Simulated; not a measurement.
# TaC (Fm-3m): optical mode 1 T1u, doublet against strain, fitted and tested on a withheld row

The database entry behind the starting cell differs from later determinations by our own check (0.1 to 0.3 % short, probably kX units), so it need not match the best structure at ambient conditions.

System: TaC (Fm-3m), 1 C and 1 Ta in the cell. From the study “TaC (Fm-3m) under biaxial strain in the (111) plane”.

Method: DFT PBEsol, scalar-relativistic, plane waves, PAW; PAW set soft_1. Settings shared by all rows: cutoff 420 eV, 16×16×16 k-mesh. These are harmonic frequencies at zero temperature: anharmonic shifts, linewidths and thermal expansion are left out. Spin-orbit coupling is left out, which can matter for the heavy elements here. The runs are without spin polarisation, although the cell has an odd electron count. The PAW files were made for PBE; the program adapts parts of them to the functional of the run, but their partial waves stay those of PBE, an approximation that was not tested in this session. Only the zone centre was solved, so an instability at another wavevector cannot show here.

Optical modes are counted from below at rest and tracked from member to member by their patterns, and modes that stay within 0.3 cm⁻¹ of each other stand once; labels, where given, are those at rest; the edges not held and the atoms are relaxed in each cell; all runs use 16×16×16 k points and Methfessel-Paxton smearing of 0.2 eV.

Results; the value marked ? is withheld:

```tsv
strain (%)	optical mode 1 T1u, doublet (cm⁻¹)
-4	619.0
-3	607.8
-2	594.9
-1	580.5
0	564.9
1	548.6
2	531.6
3	?
4	497.0
```

Choose a law, fit it, and give the withheld optical mode 1 T1u, doublet (strain = 3 %).

**Law.** A mode that keeps its pattern shifts smoothly with strain, linearly at first; a cubic holds the slope and its change. In symbols, ω = c0 + c1 x + c2 x² + c3 x³, x in %, with optical mode 1 T1u, doublet in cm⁻¹.

**Fit.** Least squares on 8 rows gives c0 = 564.967, c1 = -16.011, c2 = -0.43504 and c3 = 0.047541.

```tsv
strain (%)	computed	fit	computed − fit
-4	619.0	619.01	-0.01
-3	607.8	607.80	0.00
-2	594.9	594.87	0.03
-1	580.5	580.50	0.00
0	564.9	564.97	-0.07
1	548.6	548.57	0.03
2	531.6	531.59	0.01
4	497.0	497.00	0.00
```

At zero strain the mode shifts by -16 cm⁻¹, or -2.83 %, for each percent of strain.

**Prediction.** At strain = 3 % the law predicts 514.30 cm⁻¹. The computed value is 514.4 cm⁻¹, 0.10 above the prediction (under 0.1 % of it). The row lies between fitted rows, so this is an interpolation. The miss is 3.4 times the rms residual of the fit, 0.03.

Wall times in the study that this comes from, which may hold more runs than are used here (PBEsol, TaC, 2 atoms, k-mesh 16×16×16, cutoff 420 eV), all on 4 threads of Arm Neoverse V1, shared host:

| run | runs | wall time |
| --- | --- | --- |
| cell relaxation | 10 | 3.4 to 15 s each |
| DFPT phonons | 9 | 9.6 to 28 s each |

[Logs are printed without paths, hosts, clocks, repeated set-up lines and the standing remarks that a program may print on its own settings, such as how far it seeks lower states.]

[Hosts, paths, dates, database ids (printed as entryN), source tags and the programs' standing remarks are cut or masked in the printed files.]
